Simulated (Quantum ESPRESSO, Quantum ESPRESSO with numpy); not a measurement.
# What limits the mobility in TlCl

Aim: how strongly do carriers in TlCl couple to the lattice, and what mobility can be expected? The cell was relaxed beforehand at this level; its volume lies 11.0 % under that of the starting entry.

Calculated with Quantum ESPRESSO 7.5; DFT LDA, scalar-relativistic, plane waves, PseudoDojo norm-conserving pseudopotentials.

## Step 1: Starting point

Symmetry: Fm-3m, No. 225, cubic system. The conventional cell has a = 6.194 Å, b = 6.194 Å, c = 6.194 Å, α = 90.00°, β = 90.00°, γ = 90.00°. Nearest to Tl lie 6 Cl at 3.10 Å. Nearest to Cl lie 6 Tl at 3.10 Å. Farther neighbours and most contacts between anions are not listed.

## Step 2: Ground state

The self-consistent density of the unstrained cell, on which its band runs build.

File scf.in:

```
 &control
    calculation='scf',
    prefix='x',
    outdir='./tmp',
    pseudo_dir='./pseudo',
    tprnfor=.true.,
    tstress=.true.,
 /
 &system
    ibrav=0,
    nat=2,
    ntyp=2,
    ecutwfc=62.0,
    occupations='fixed',
    nbnd=12,
 /
 &electrons
    conv_thr=1.0d-12,
    mixing_beta=0.7,
    electron_maxstep=100,
 /
ATOMIC_SPECIES
 Tl    204.3800  Tl.upf
 Cl     35.4500  Cl.upf
CELL_PARAMETERS angstrom
     0.000000000    3.096905610    3.096905610
     3.096905610    0.000000000    3.096905610
     3.096905610    3.096905610    0.000000000
ATOMIC_POSITIONS crystal
 Tl     0.000000000   0.000000000   0.000000000
 Cl     0.500000000   0.500000000   0.500000000
K_POINTS automatic
 6 6 6 0 0 0
```

Run with:

```sh
$ OMP_NUM_THREADS=1 mpirun -n 4 pw.x -nk 4 -in scf.in > scf.out
```

The log of the run:

```text
Program PWSCF v.7.5

     This program is part of the open-source Quantum ESPRESSO suite
     for quantum simulation of materials; please cite
         "P. Giannozzi et al., J. Phys.:Condens. Matter 21 395502 (2009);
         "P. Giannozzi et al., J. Phys.:Condens. Matter 29 465901 (2017);
         "P. Giannozzi et al., J. Chem. Phys. 152 154105 (2020);
     in publications or presentations arising from this work. More details at

     Message from routine setup:
[...]
Total force =     0.000000     Total SCF correction =     0.000000

     Computing stress (Cartesian axis) and pressure

          total   stress  (Ry/bohr**3)                   (kbar)     P=       -0.16
  -0.00000106  -0.00000000  -0.00000000           -0.16       -0.00       -0.00
  -0.00000000  -0.00000106   0.00000000           -0.00       -0.16        0.00
  -0.00000000  -0.00000000  -0.00000106           -0.00       -0.00       -0.16

     Writing all to output data dir ./tmp/x.save/ :
     XML data file, charge density, pseudopotentials, collected wavefunctions

   JOB DONE.
[key lines of the parts left out:]
!    total energy              =    -154.27936546 Ry
convergence has been achieved in  11 iterations
```

Run time: 4.1 s. Hardware: 4 MPI ranks of Arm Neoverse V2, shared host; peak memory 0.08 GiB; 16 s of CPU time.

This step gave:

```
free energy                  : -2099.0777 eV
energy per atom              : -1049.5389 eV
volume per atom              : 29.70 Å³
pressure                     : -0.016 GPa
gap on the ground-state mesh : 1.730 eV
```

At this level the gap is 1.73 eV on the k-mesh of the self-consistent run, which can miss the band edges.

## Step 3: Effective masses

The curvature is taken from levels at small steps around each extremum, in 13 directions and at two step lengths.

File bands.in:

```
 &control
  verbosity = 'high'
    calculation='bands',
    prefix='x',
    outdir='./tmp',
    pseudo_dir='./pseudo',
 /
 &system
  nbnd = 18
    ibrav=0,
    nat=2,
    ntyp=2,
    ecutwfc=62.0,
    occupations='fixed',
 /
 &electrons
  diago_full_acc = .true.
  diago_thr_init = 1.0d-9
    conv_thr=1.0d-12,
    mixing_beta=0.7,
    electron_maxstep=100,
 /
ATOMIC_SPECIES
 Tl    204.3800  Tl.upf
 Cl     35.4500  Cl.upf
CELL_PARAMETERS angstrom
     0.000000000    3.096905610    3.096905610
     3.096905610    0.000000000    3.096905610
     3.096905610    3.096905610    0.000000000
ATOMIC_POSITIONS crystal
 Tl     0.000000000   0.000000000   0.000000000
 Cl     0.500000000   0.500000000   0.500000000
K_POINTS crystal
 106
   0.000000000  0.000000000 -0.500000000 1
   0.000000000  0.019715513 -0.480284487 1
   0.019715513  0.000000000 -0.480284487 1
   0.019715513  0.019715513 -0.500000000 1
   0.013940973  0.013940973 -0.472118053 1
  -0.013940973  0.013940973 -0.500000000 1
   0.013940973  0.027881947 -0.486059027 1
  -0.013940973  0.000000000 -0.486059027 1
      [... 98 more points cut here ...]
```

Run with:

```sh
$ OMP_NUM_THREADS=1 mpirun -n 4 pw.x -nk 4 -in bands.in > bands.out
```

The log of the run:

```text
[banner, memory and clock lines left out]
Program PWSCF v.7.5

     Atomic positions and unit cell read from directory:
     ./tmp/x.save/

     Message from routine setup:
     using ibrav=0 with symmetry is DISCOURAGED, use correct ibrav instead

     G-vector sticks info

     bravais-lattice index     =            0
     lattice parameter (alat)  =       8.2764  a.u.
     unit-cell volume          =     400.8764 (a.u.)^3
     number of atoms/cell      =            2
     number of atomic types    =            2
     number of electrons       =        20.00
[...]
-9.1406  -4.9311  -4.9302  -4.8859  -4.8029  -4.8026  -0.7614   2.9125
[...]
16.5231  18.2714

          k =-0.3536-0.3257 0.3536 (  3305 PWs)   bands (ev):

[...]
16.5231  18.2714

          k =-0.3536-0.3536 0.3814 (  3305 PWs)   bands (ev):

[...]
16.5231  18.2714

     [... levels at further points cut ...]
          k =-0.3214-0.3857 0.3214 (  3299 PWs)   bands (ev):

    -9.1410  -4.9290  -4.9272  -4.8848  -4.8032  -4.8024  -0.7473   2.8811
     2.9049   5.0557   6.9271   9.4704   9.4828  14.3044  16.3084  16.5258
    16.5278  18.2519

     XML data file, pseudopotentials, collected wavefunctions
```

Wall time 18 s (4 MPI ranks); peak memory 0.08 GiB.

Numbers from this step:

```
gap                             : 1.730 eV
least direct gap at the extrema : 1.730 eV
```

Principal masses from central differences at 0.008 and 0.03 1/Å; none where several bands meet, where no mass tensor could be fitted or where the gap at the point is too small for a parabola; 0.04 and 0.08 1/Å away from Γ, extrapolated to zero step, since the plane-wave count jumps with k. Band extrema:

| band | point | k1 | k2 | k3 | valleys in the zone | degeneracy | E - E_VBM (eV) | direct gap there (eV) | m1 (m_e) | m2 (m_e) | m3 (m_e) | DOS mass of one valley (m_e) | conductivity mass (m_e) | non-parabolicity (1/eV) |
| --- | --- | --- | --- | --- | --- | --- | --- | --- | --- | --- | --- | --- | --- | --- |
| conduction | L | 0 | 0 | -0.5 | 4 | 1 | 1.73 | 1.73 | 0.228 | 0.334 | 0.334 | 0.294 | 0.289 | - |
| valence | L | 0 | 0 | -0.5 | 4 | 1 | 0 | 1.73 | 0.302 | 0.372 | 0.372 | 0.347 | 0.345 | - |

The refined gap is 1.730 eV, within a few meV of the value on the ground-state mesh. Spin–orbit coupling is left out, and with these heavy atoms it can move the edges and change the masses.

## Step 4: Deformation potentials

Levels of different cells share no zero. Differences between bands need none; single edges are taken against the potential at the nuclei.

This step: DFT LDA, scalar-relativistic, plane waves, PseudoDojo norm-conserving pseudopotentials (Quantum ESPRESSO with numpy post-processing).

Numbers from this step:

- bulk modulus: 29.6 GPa
- conduction volume potential: -0.037 eV, from the electrostatic potential at the nuclei
- valence volume potential: -4.366 eV, from the electrostatic potential at the nuclei
- C11: 66.8 GPa
- C12: 10.8 GPa
- C44: 2.8 GPa
- Ξu of the L valleys: 3.938 eV, Herring-Vogt Xi_u of that conduction valley
- effective acoustic potentials: 2.98 eV, electrons, as the scattering model takes them: the volume part, with a shear part where a uniaxial potential or b and d were obtained; below cubic symmetry the r.m.s. over the strain directions that were run, each counted once
- volume deformation potential of the gap: 4.329 eV, dE_gap/dlnV
- pressure coefficient of the gap: -146.4 meV/GPa

Central differences at +-0.01; hydro per unit volume strain; trig: xy = yz = xz; mean over a degenerate set; potential at the nuclei: smooth potential under a Gaussian of 0.2 Å, mean over atoms; neither reference gives absolute potentials. Deformation, by row:

| strain | band | point | kx (Å⁻¹) | ky (Å⁻¹) | kz (Å⁻¹) | dE/d(strain), from the electrostatic potential at the nuclei (eV) | the same from the deepest semicore band (eV) | lowest branch less the mean (eV) | highest branch less the mean (eV) |
| --- | --- | --- | --- | --- | --- | --- | --- | --- | --- |
| hydro | conduction | L | 0.507 | -0.507 | 0.507 | -0.037 | - | - | - |
| hydro | valence | L | 0.507 | -0.507 | 0.507 | -4.366 | - | - | - |
| zz | conduction | L | 0.507 | -0.507 | 0.507 | -0.034 | - | - | - |
| zz | valence | L | 0.507 | -0.507 | 0.507 | -4.369 | - | - | - |
| trig | conduction | L | 0.507 | -0.507 | 0.507 | -2.636 | - | - | - |
| trig | conduction | L | -0.507 | -0.507 | -0.507 | 7.865 | - | - | - |
| trig | valence | L | 0.507 | -0.507 | 0.507 | -1.436 | - | - | - |
| trig | valence | L | -0.507 | -0.507 | -0.507 | 4.303 | - | - | - |

One per cent more volume, by uniform scaling, moves the gap of 1.73 eV by +43 meV.

## Step 5: Zone-centre phonons and dielectric response

The response to fields and displacements at Γ gives ε∞, the Born charges and the optical modes.

This step: DFT LDA, scalar-relativistic, plane waves, PseudoDojo norm-conserving pseudopotentials (Quantum ESPRESSO 7.5).

File ph.in:

```
phonons
 &inputph
    prefix='x',
    outdir='./tmp',
    fildyn='g.dyn',
    tr2_ph=1.0d-16,
    epsil=.true.,
 /
0.000000000 0.000000000 0.000000000
```

scf.in is that of step 2.

Run with:

```sh
$ OMP_NUM_THREADS=1 mpirun -n 4 ph.x -nk 4 -in ph.in > ph.out
```

The log of the run:

```text
[banner, memory and clock lines left out]
Program PHONON v.7.5

     ./tmp/x.save/

     IMPORTANT: XC functional enforced from input :
     Exchange-correlation= PW
                           (   1   4   0   0   0   0   0)
     Any further DFT definition will be discarded
     Please, verify this is what you really want

     G-vector sticks info

     Reading collected, re-writing distributed wavefunctions in ./tmp/

     Number and degeneracy of irreps per q-point
       N         xq(1)         xq(2)         xq(3)   N irreps
[...]
freq (    1) =       0.110389 [THz] =       3.682178 [cm-1]
     freq (    2) =       0.110389 [THz] =       3.682178 [cm-1]
     freq (    3) =       0.110389 [THz] =       3.682178 [cm-1]
     freq (    4) =       2.706661 [THz] =      90.284486 [cm-1]
     freq (    5) =       2.706661 [THz] =      90.284486 [cm-1]
     freq (    6) =       2.706661 [THz] =      90.284486 [cm-1]
 **************************************************************************

     Mode symmetry, O_h (m-3m)  point group:

     freq (   1-   3) =          3.7  [cm-1]   --> T_1u G_15  G_4- I
     freq (   4-   6) =         90.3  [cm-1]   --> T_1u G_15  G_4- I
```

Elapsed: 71 s, on 4 MPI ranks; peak memory 0.24 GiB.

This step gave:

```yaml
gamma_frequencies: 3.68, 3.68, 3.68, 90.28, 90.28, 90.28 cm⁻¹ (negative: imaginary), no sum rule, no LO-TO term
gamma_symmetry: T_1u G_15 G_4- I, T_1u G_15 G_4- I, T_1u G_15 G_4- I, T_1u G_15 G_4- I, T_1u G_15 G_4- I, T_1u G_15 G_4- I
```

ε∞:

```
5.28 0.00 0.00
0.00 5.28 0.00
0.00 0.00 5.28
```

Born charge (rows field, columns displacement), before the sum rule (e), principal values of the symmetric part by kind of site:

| atom | atoms with these values | low | middle | high | mean |
| --- | --- | --- | --- | --- | --- |
| Tl1 | 1 | 1.90 | 1.90 | 1.90 | 1.90 |
| Cl2 | 1 | -1.91 | -1.91 | -1.91 | -1.91 |

In full for Tl1:

```
1.90 0.00 0.00
0.00 1.90 0.00
0.00 0.00 1.90
```

Normalised displacements of the dynamical-matrix file; no sum rule. Modes at Γ, with each element's share of the kinetic energy:

| mode | frequency (cm⁻¹) | symmetry | Tl % | Cl % |
| --- | --- | --- | --- | --- |
| 1 | 3.7 | T_1u G_15 G_4- I | 85 | 15 |
| 2 | 3.7 | T_1u G_15 G_4- I | 85 | 15 |
| 3 | 3.7 | T_1u G_15 G_4- I | 85 | 15 |
| 4 | 90.3 | T_1u G_15 G_4- I | 15 | 85 |
| 5 | 90.3 | T_1u G_15 G_4- I | 15 | 85 |
| 6 | 90.3 | T_1u G_15 G_4- I | 15 | 85 |

Displacements in mode 5 (90.3 cm⁻¹), the largest set to 1:
```
Tl1 -0.16 -0.07 -0.17
Cl2  0.92  0.40  1.00
```

The ε∞ is isotropic, 5.28. Mean Born charge (rows field, columns displacement), before the sum rule: Tl1 1.90, Cl2 -1.91 e.

## Step 6: dynmat.x

The dynamical matrix is diagonalised with the sum rule, and the modes' dipoles give the ionic part of the static constant.

File dynmat.in:

```
 &input
    fildyn='g.dyn',
    asr='simple',
    fileig='dynmat.eig',
    lperm=.true.,
 /
```

Run with:

```sh
$ dynmat.x -in dynmat.in > dynmat.out
```

The log of the run:

```text
[banner, memory and clock lines left out]
Program DYNMAT v.7.5

     Reading Dynamical Matrix from file g.dyn
     ...Force constants read
     ...epsilon and Z* read
     A direction for q was not specified:TO-LO splitting will be absent

     Polarizability (A^3 units)
     multiply by 0.411926 for Clausius-Mossotti correction
        20.245927   -0.000000   -0.000000
        -0.000000   20.245927   -0.000000
        -0.000000   -0.000000   20.245927

     IR activities are in (D/A)^2/amu units

# mode   [cm-1]    [THz]      IR
    1     -0.00   -0.0000    0.0000
    2     -0.00   -0.0000    0.0000
    3     -0.00   -0.0000    0.0000
    4     90.06    2.6999    2.7650
    5     90.06    2.6999    2.7650
    6     90.06    2.6999    2.7650

Electronic dielectric permittivity tensor (relative, adimensional)
[...]
... with zone-center polar mode contributions
[...]
0.000000   17.522496    0.000000
         0.000000    0.000000   17.522496
```

Wall time 0.46 s (1 thread); peak memory 0.24 GiB.

Numbers from this step:

- frequencies: 0, 0, 0, 90.06, 90.06, 90.06 cm⁻¹

Unit eigenvectors of the mass-weighted matrix after the sum rule; no LO-TO term. Modes at Γ, with each element's share of the kinetic energy:

| mode | frequency (cm⁻¹) | symmetry | Tl % | Cl % |
| --- | --- | --- | --- | --- |
| 1 | 0.0 | T_1u G_15 G_4- I | 85 | 15 |
| 2 | 0.0 | T_1u G_15 G_4- I | 85 | 15 |
| 3 | 0.0 | T_1u G_15 G_4- I | 85 | 15 |
| 4 | 90.1 | T_1u G_15 G_4- I | 15 | 85 |
| 5 | 90.1 | T_1u G_15 G_4- I | 15 | 85 |
| 6 | 90.1 | T_1u G_15 G_4- I | 15 | 85 |

Each mode apart, no LO-TO term. Lines of the infrared spectrum (strongest = 100):

| position (cm⁻¹) | lines merged | label | IR intensity, relative |
| --- | --- | --- | --- |
| 90 | 3 | T_1u G_15 G_4- I | 100 |

ε₀ (ions relaxed, fixed cell):

```
17.52  0.00  0.00
 0.00 17.52  0.00
 0.00  0.00 17.52
```

The highest mode in this list at Γ, 90.1 cm⁻¹, is mostly motion of Cl (85 % of the kinetic energy). The strongest infrared line lies at 90 cm⁻¹ (T_1u G_15 G_4- I).

[end of part 1 of 2]

[Launcher and loader lines and one remark on files are left out of these logs.]

[Logs are printed without paths, hosts, clocks, repeated set-up lines and the standing remarks that a program may print on its own settings, such as how far it seeks lower states.]

[Hosts, paths, dates, database ids (printed as entryN), source tags and the programs' standing remarks are cut or masked in the printed files.]
